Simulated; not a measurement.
# La_Zr (0) in a 96-atom cell of ZrO2 (P2_1/c), part 2 of 2

One charge state (0) of a substitutional impurity in ZrO2 (P2_1/c), run in a cell of 96 host atoms with 1 Zr taken out and 1 La put in.

Plane-wave PAW DFT, r2SCAN; relaxation and single points of a defect supercell.

So far: Set-up; Relaxation, r2SCAN.

## Step 3: Levels and charges at this geometry

Level of this step: plane-wave PAW DFT, r2SCAN; single point of a neutral defect supercell on the structure relaxed with r2SCAN; PAW set soft_1.

Defect states can disperse in a cell of this size, so the energy is taken again at a 2×2×2 shifted mesh, on the relaxed structure. This run also reports how far each state near the gap is spread, and the spin density at the nuclei.

The sampling is now a 2×2×2 shifted mesh.

File q0_M1.point/input.yaml:

```yaml
crystal:
  checkpoint: "../q0_M1.relax.run"
  host: checkpoint
basis:
  ecutwfc: 500
  xc_grid: 2
hamiltonian:
  xc: r2scan
  pseudopotentials: { kind: paw, paw: { folder: soft_1 } }
kpoints:
  mp_grid: { grid: [2, 2, 2], shift: [0.5, 0.5, 0.5] }
magnetization:
  spin_polarized: true
  initial_magnetization: 1
  spin_locking: { lock_magnetization: hard }
scf:
  occupations: { method: fermi_dirac, width: 0.01 }
  max_iter: 80
output:
  forces: true
  eigenvalues: true
  charged_corrections:
    epsilon: [[5.41, 0.0, 0.17], [0.0, 5.46, 0.0], [0.17, 0.0, 5.06]]
    static_epsilon: [[24.57, 0.0, 1.56], [0.0, 22.75, 0.0], [1.56, 0.0, 17.9]]
    defect_position: [0.638072, 0.521056, 0.60488]
  eigenstates: { localisation: true }
  populations: true
  efg: {}
  band_densities: [{ bands: [v1, v1] }, { bands: [c1, c1] }]
  write_density: true
  write_potential: true
  volumetric_format: npy
checkpoint:
  read: "../q0_M1.relax.run"
  write: "../q0_M1.point.run"
  compress: false
  write_wavefunctions: false
  write_every: 100000
```

On the command line:

```bash
> dft run input.yaml --threads 8 --pin off --max-ram 15073MiB --backend cpu --events-out ev --progress --plain --runs-dir out
```

Numbers of over 12 decimals in the logs are rounded to 6 here.

The log of the run:

```text
[...]
crystal.checkpoint: the structure is that of <dir>, a `relax` run, at its step 11: its result, under r2scan at a charge of 0 e; 96 atoms read, 0 with a starting moment; crystal.structure_sha256 for this input is
La: projections on atomic orbitals take those of the free atom [Kr 4d10] 4f0 5s2 5p6 5d1 6s2, of charge +0.00 (hamiltonian.pseudopotentials.projection_atoms); the dataset's partial waves leave at most 1.9e-5 of an orbital's norm unspanned inside its sphere
Zr, La: output.efg is read without spin–orbit coupling, which moves field gradients at and beside such atoms by some per cent and up to a factor of two; PAW files take it under magnetization.noncollinear and magnetization.spin_orbit
[...]
Crystal: 96 atoms, lattice volume = 1132.759 Å³
Basis set: ecut = 500 eV, 28759 PW (Γ), exchange–correlation on 160×160×160 points (8 copies of the dense FFT grid, shifted against one another)
Bands: 480, of which v1, the nominal top of the filled ones, is band 384 counted from 1 (383 counted from 0)
Symmetry: 1 space group operations
[...]
k-points: 4 of 8 (time reversal used)
[...]
Stability of the state it starts from, as read at its close in the collinear treatment: not read, because the mixer in use, unlike msr1, does not test its closes by its own steps (another_mixer); its run was given moments
Starting moments: Σ|m| = 1 μB on 96 of 96 sites; this step starts from the density that it was given
[...]
SCF iter   6: F=-172890.145061 eV  HF=-172890.145061 eV  |F-HF|=4.60e-9  |Δ(HF+E_count)|=   2.08e-8  Δρ=1.13e-6 (↑1.10e-6 ↓1.13e-6)  dr2=4.08e-8  dr2_τ=6.44e-10  dr2_m=2.04e-10  M=1.000 μB ∫|m|=1.194 μB  ethr=1.30e-11  ⟨swp⟩=8.5  Hψ=20845  notcnv=0
SCF 1 converged in 6 iterations: F = -172890.145061 eV  dr2 = 4.08e-8
[...]
this state was not tested for a lower state beside it, because the mixer in use, unlike msr1, does not test its closes by its own steps (another_mixer; see scf.mixing.algorithm and scf.lower_state_search)
SCF converged after 6 iterations
Magnetization: 1.0000 μB (384.0000 up, 383.0000 down)
Absolute magnetization: 1.1951 μB (∫|ρ↑−ρ↓|, with the PAW one-centre terms)
[...]
Per-site moments (μB) at R_I (Å): [(-0.00641272, 0.833529), (-1.8721034757416684e-5, 0.847127), (0.00210759, 0.842035), [... 93 left out ...]
Free energy (F): -172890.145061 eV
[...]
Internal energy: -172890.145061 eV  (E = F + TS)
E sigma→0 (E₀):  -172890.145061 eV
Fermi energy:    10.409028 (↑ 12.208603, ↓ 10.407002) eV
[...]
--- Forces (eV/Å), atoms counted from 1 ---
  atom   1  Zr     0.00233746    -0.02303076     0.00161284
  atom   2  Zr    -0.01230079    -0.00409671     0.00162464
  [... 21 atoms left out ...]
  atom  24  O      0.00735808    -0.00319072     0.00152202
  [... 33 atoms left out ...]
  atom  58  O     -0.00025191    -0.00032097    -0.00746613
  [... 9 atoms left out ...]
  atom  68  O      0.00250311    -0.00178809     0.01067615
  [... 6 atoms left out ...]
  atom  75  Zr     0.01168984     0.00042186    -0.00126447
  [... 1 atom left out ...]
  atom  77  O     -0.00477608     0.00698831    -0.00640185
  [... 8 atoms left out ...]
  atom  86  Zr    -0.00486204    -0.01156828    -0.00343981
  [... 1 atom left out ...]
  atom  88  La    -0.00613297    -0.00570149     0.00316086
  [... 1 atom left out ...]
  atom  90  O      0.00013403     0.00614123     0.00414555
  atom  91  O     -0.00341057     0.00153780    -0.00063188
  [... 1 atom left out ...]
  atom  93  O     -0.00185055     0.00192438     0.00374623
  [... 3 atoms left out ...]
  max |Σ_I F_I| component: 7.00e-4 eV/Å
--- PAW observables at the nuclei: V_zz in 10²¹ V/m², potentials from the cell's mean, atoms counted from 1 ---
  [... 46 lines on atoms farther from the defect left out ...]
  atom  24  O  V_zz =   +11.899911   η = 0.3360   by run symmetry: allowed
            electrostatic potential = -626.854605 V   contact ρ = 2158.112120 e/Å³   contact ρ_s (e/Å³): all electrons +0.648318, valence +1.469928
  [... 66 lines on atoms farther from the defect left out ...]
  atom  58  O  V_zz =    +1.067672   η = 0.9778   by run symmetry: allowed
[...]
atom  68  O  V_zz =    -2.728127   η = 0.2871   by run symmetry: allowed
[...]
atom  75  Zr V_zz =    +6.662179   η = 0.1287   by run symmetry: allowed
[...]
atom  77  O  V_zz =    +1.804111   η = 0.5928   by run symmetry: allowed
[...]
atom  86  Zr V_zz =    +3.795890   η = 0.4935   by run symmetry: allowed
[...]
atom  88  La V_zz =   -19.129524   η = 0.9335   by run symmetry: allowed
[...]
atom  90  O  V_zz =    +1.197514   η = 0.8326   by run symmetry: allowed
[...]
atom  91  O  V_zz =    -1.260872   η = 0.2395   by run symmetry: allowed
[...]
atom  93  O  V_zz =    -2.352985   η = 0.4620   by run symmetry: allowed
[...]
--- Band table (eV; the first three rows and the last of 8) ---
[...]
[... further k-points left out ...]
--- Löwdin populations: 96 sites ---
  site symbol       q [e]    m [muB]
     0     Zr     10.4742    -0.0256
     1     Zr     10.4506    -0.0003
  [... 21 atoms left out ...]
    23      O      6.5090     0.4757
  [... 33 atoms left out ...]
    57      O      6.6859     0.0018
  [... 9 atoms left out ...]
    67      O      6.6605     0.0017
  [... 6 atoms left out ...]
    74     Zr     10.4497    -0.0020
  [... 1 atom left out ...]
    76      O      6.6387     0.0215
  [... 8 atoms left out ...]
    85     Zr     10.4314    -0.0003
  [... 1 atom left out ...]
    87     La     10.2282     0.0266
  [... 1 atom left out ...]
    89      O      6.6111     0.0017
    90      O      6.6948     0.0262
  [... 1 atom left out ...]
    92      O      6.6957     0.0178
  [... 3 atoms left out ...]
  spilling = 0.004078 (of n_electrons = 767.000000)
--- Band densities, each state counted as filled ---
  window                                       electrons  max residual (eV)  cut levels
  bands: [v1, v1]                    1.000000 + 1.000000             2.8e-4           0
  bands: [c1, c1]                    1.000000 + 1.000000             5.5e-5           0
```

Wall time 6.7 min (8 threads of Arm Neoverse V1, shared host); peak memory 11 GiB.

Reading the cycles: dr2 is the Hartree energy of the density residual (eV), the measure of convergence; HF is the Harris–Foulkes estimate of the energy, which meets the free energy F at convergence.

Under r2SCAN at a 2×2×2 shifted mesh the largest force component on this structure is 0.02 eV/Å.

States next to the filling edge at the first k-point, on the run's own zero (eigenstates.tsv). The participation number counts the atoms that a state is spread over, of 96; bands count from 0.

| spin | band | energy (eV) | occupation | participation | largest share on | share |
| --- | --- | --- | --- | --- | --- | --- |
| down | 377 | 9.711 | 1.00 | 43.5 | O95 | 0.05 |
| down | 378 | 9.768 | 1.00 | 51.2 | O90 | 0.06 |
| down | 379 | 9.813 | 1.00 | 31.4 | O90 | 0.10 |
| down | 380 | 9.864 | 1.00 | 23.6 | O71 | 0.11 |
| down | 381 | 9.959 | 1.00 | 20.5 | O77 | 0.08 |
| down | 382 | 10.024 | 1.00 | 23.8 | O71 | 0.09 |
| down | 383 | 10.785 | 0.00 | 3.5 | O24 | 0.40 |
| down | 384 | 14.408 | 0.00 | 61.1 | Zr28 | 0.03 |
| down | 385 | 14.522 | 0.00 | 56.9 | Zr25 | 0.03 |
| down | 386 | 14.659 | 0.00 | 51.2 | Zr4 | 0.05 |
| down | 387 | 14.714 | 0.00 | 47.8 | Zr2 | 0.05 |
| up | 378 | 9.702 | 1.00 | 42.6 | O95 | 0.06 |
| up | 379 | 9.768 | 1.00 | 47.7 | O90 | 0.07 |
| up | 380 | 9.807 | 1.00 | 32.2 | O90 | 0.09 |
| up | 381 | 9.854 | 1.00 | 23.2 | O71 | 0.12 |
| up | 382 | 9.954 | 1.00 | 20.9 | O36 | 0.08 |
| up | 383 | 10.017 | 1.00 | 24.4 | O71 | 0.08 |
| up | 384 | 14.406 | 0.00 | 61.2 | Zr28 | 0.03 |
| up | 385 | 14.520 | 0.00 | 56.8 | Zr3 | 0.04 |
| up | 386 | 14.658 | 0.00 | 51.1 | Zr4 | 0.05 |
| up | 387 | 14.713 | 0.00 | 47.9 | Zr2 | 0.05 |
| up | 388 | 14.742 | 0.00 | 52.7 | Zr52 | 0.04 |

Under r2SCAN at the first k-point of a 2×2×2 shifted mesh, the highest filled state is spin down, spread over 24 of 96 atoms, and the lowest empty one, 0.76 eV above it, is spin down, spread over 4 of 96 atoms.

Löwdin populations of the atoms near the centre, and their excess over far atoms of the same element, which can also hold differences between inequivalent host sites (the log counts sites from 0):

| atom | distance from the centre (Å) | electrons | excess |
| --- | --- | --- | --- |
| La88 | 0.18 | 10.228 | - |
| O90 | 2.24 | 6.611 | -0.115 |
| O91 | 2.26 | 6.695 | -0.031 |
| O77 | 2.35 | 6.639 | -0.087 |
| O93 | 2.36 | 6.696 | -0.030 |
| O68 | 2.39 | 6.660 | -0.065 |
| O58 | 2.43 | 6.686 | -0.040 |
| O24 | 2.47 | 6.509 | -0.217 |

The largest moments in the atoms' spheres: O24 0.44, O10 0.37, La88 0.02, O91 0.02, O77 0.02, O59 0.02 μB.

Isotropic hyperfine couplings from the contact spin densities (Fermi contact term with core polarisation, no dipolar part), the largest:

| atom | isotope | distance from the centre (Å) | contact spin density (e/Å³) | A (MHz) |
| --- | --- | --- | --- | --- |
| La88 | 139La | 0.18 | 1.68 | 158.2 |
| O10 | 17O | 4.55 | 0.755 | -67.8 |
| O24 | 17O | 2.47 | 0.648 | -58.2 |
| Zr14 | 91Zr | 4.08 | -0.213 | 13.2 |
| Zr1 | 91Zr | 3.48 | -0.197 | 12.2 |
| Zr3 | 91Zr | 6.25 | 0.103 | -6.4 |
| Zr40 | 91Zr | 5.13 | -0.0748 | 4.6 |
| O91 | 17O | 2.26 | 0.0486 | -4.4 |
| O93 | 17O | 2.36 | 0.0315 | -2.8 |
| Zr50 | 91Zr | 6.30 | 0.0405 | -2.5 |

Spin density in the ab plane at fractional z = 0.605, through the centre, with atoms of Zr and O and La within 0.45 Å of it.

Ten even steps from '_' (-0.01 e/Å³) to '@' (0.51 e/Å³), each cell a mean:
```
__________________________________________________________
__________________________________________________________
__________________________________________________________
__________________________________________________________
__________________________________________________________
__________________________________________________________
__________________________________________________________
__________________________________________________________
__________________________________________________________
__________________________________________________________
__________________________________________________________
__________________________________________________________
________________________..--..____________________________
____________________..::++@@--____________________________
____________________......--..____________________________
__________________________________________________________
__________________________________________________________
__________________________________________________________
__________________________________________________________
__________________________________________________________
__________________________________________________________
__________________________________________________________
__________________________________________________________
__________________________________________________________
```
Columns run along a (10.3 Å), rows up along b (10.5 Å). Atoms in or near the plane, at fractional coordinates: Zr at (0.14, 0.02), O at (0.42, 0.42), Zr at (0.36, 0.77), Zr at (0.14, 0.52), O at (0.46, 0.93), Zr at (0.87, 0.27), Zr at (0.64, 0.02), O at (0.97, 0.42), Zr at (0.86, 0.77), La at (0.63, 0.51), O at (0.96, 0.91).

Electrostatic potential energy in the ab plane at fractional z = 0.605, through the centre, with atoms of Zr and O and La within 0.45 Å of it. With pseudopotentials it is smooth inside the atoms' cores, unlike the true potential.

Values in eV, 13 rows by 16 columns, each cell a mean:
```
 -1 -15 -27  -6  11  14   6 -20  -3 -12 -26  -6  11  15  11 -11
  5  13  11  12   9   2   1  -7   9  13  12  13  10   4   3 -12
 16  16  16  12  -6 -37 -29   5  16  17  16  13  -6 -35 -26   6
 13  16  15  12  -1 -25 -17   8  10  15  15  12  -3 -28 -20   7
  7   9   5  10  12  10  12  14  11  10   8  11  12   9  11  14
  8 -23 -37 -16  11  15  16  14   4 -17 -19  -5  12  16  16  16
  4 -27 -41 -21   9  15   8   7  -2 -21 -15 -14  10  15  16   7
 -7   7   0   8  13  11 -15 -12   9  -3  -7   5  12  12   7 -22
 13  16  15  14   6  -7  -4   9  14  14  13  13   6 -13 -11   3
 15  16  16  12  -8 -38 -27   6  15  16  16  13  -4 -38 -35   1
  8  13  13  12   5 -10  -4  11   3  11  13  13   8  -5  -3  10
 10  -2 -11   3  12  13  14  15  11  -3 -13   1  12  14  15  15
  4 -35 -43 -22  10  15  16  15   5 -33 -44 -25   9  15  16  15
```
Columns run along a (10.3 Å; values clipped at the 3rd and 97th percentile), rows up along b (10.5 Å). Atoms in or near the plane, at fractional coordinates: Zr at (0.14, 0.02), O at (0.42, 0.42), Zr at (0.36, 0.77), Zr at (0.14, 0.52), O at (0.46, 0.93), Zr at (0.87, 0.27), Zr at (0.64, 0.02), O at (0.97, 0.42), Zr at (0.86, 0.77), La at (0.63, 0.51), O at (0.96, 0.91).

Valence density in the ab plane at fractional z = 0.605, through the centre, with atoms of Zr and O and La within 0.45 Å of it. It is the smooth field of the valence electrons, not physical close to the nuclei.

Ten even steps from '_' (0.0 e/Å³) to '@' (5.8 e/Å³), each cell a mean:
```
....::++++--..__________::====....--++++::____________::::
==..__....____________..++@@##::____....____________..++%%
--..__________________..::++--..____________________..==**
__________________..........____________________..........
________________..==++==..____________________::====::____
________________..++**++::____________________--****--..__
__________________::--::..__....______________..----::____
....________________________......________________________
....______________________________________________________
____..::::..______________________......__________________
____--****++::__________________..::::::..________________
__..--******::________________..::::--::::________________
::..::==++--..________::--::____::::::::..____________::--
++..____..__________..==##==..____......____________..++@@
--..________________..--++--________________________..==**
____________________......______________________..........
________________..::--::..____________________..====--..__
________________..==++==..____________________::++**==..__
________________..--==--..____....____________..--==::____
....______________....______..::..________________________
....__________________________....________________________
____..::::..______________________..::::..________________
____--****==..__________________..==****--________________
__..==##****::__________________::****##==..______________
```
Columns run along a (10.3 Å), rows up along b (10.5 Å). Atoms in or near the plane, at fractional coordinates: Zr at (0.14, 0.02), O at (0.42, 0.42), Zr at (0.36, 0.77), Zr at (0.14, 0.52), O at (0.46, 0.93), Zr at (0.87, 0.27), Zr at (0.64, 0.02), O at (0.97, 0.42), Zr at (0.86, 0.77), La at (0.63, 0.51), O at (0.96, 0.91).

From the caveats of place-levels on the r2SCAN run of this state at a 2×2×2 shifted mesh, each cut to its opening words:

- charge 0 (1 μB): its displacements don't fall off away from the defect: farther atoms stand 0.03 Å off the host's places
- charge 0 (1 μB): flagged: stability check not made

## Step 4: Summary of results

* charge: 0
* total moment: 1.00 μB, locked in the input
* energy gained in the first finished relaxation of this state as set up: 4.49 eV, from the randomly displaced start
* largest displacement from the ideal sites: 0.49 Å
* neighbours of La88: O 2.26, O 2.32, O 2.32, O 2.39, O 2.43, O 2.43, O 2.45 Å
* move of La88 off its site: 0.18 Å
* highest filled state at the first k-point: spin down, spread over 24 of 96 atoms
* lowest empty state at the first k-point: 0.76 eV above it, spin down, spread over 4 of 96 atoms
* largest moment in an atom's sphere: 0.44 μB on O24
* largest contact hyperfine coupling: 158 MHz (139La, La88)

What this shows: At charge 0 the cell relaxes by 4.49 eV from its start (a figure that depends in part on that start) in its first finished relaxation; after the last one (r2SCAN) atoms stand up to 0.49 Å from the ideal sites; at the first k-point the highest filled state is spread over 24 of 96 atoms and the lowest empty one lies 0.76 eV above it. place-levels (r2SCAN) holds charge 0 at 1 μB, and puts (+1/0) at -0.04 eV (with band filling) and (0/−1) at 0.20 eV above the valence top, with a gap of 4.16 eV. The energy fell by 4.494 eV from the randomly displaced start; against the sites as typed, O24 ends farthest off, by 0.49 Å, once the mean shift is taken out. Keep in mind: r2SCAN makes the gap too small and tends to spread out bound carriers; spin–orbit coupling, which can matter with heavy atoms, is left out.

[Logs are printed without paths, hosts, clocks, repeated set-up lines and the standing remarks that a program may print on its own settings, such as how far it seeks lower states.]

[Hosts, paths, dates, database ids (printed as entryN), source tags and the programs' standing remarks are cut or masked in the printed files.]

[A defect's name tells the site on which it was built; relaxed atoms can leave that site.]

[For some hosts the program warned that the k-mesh of the response run may be too coarse for force constants and the static dielectric constant; such warnings are not shown here.]
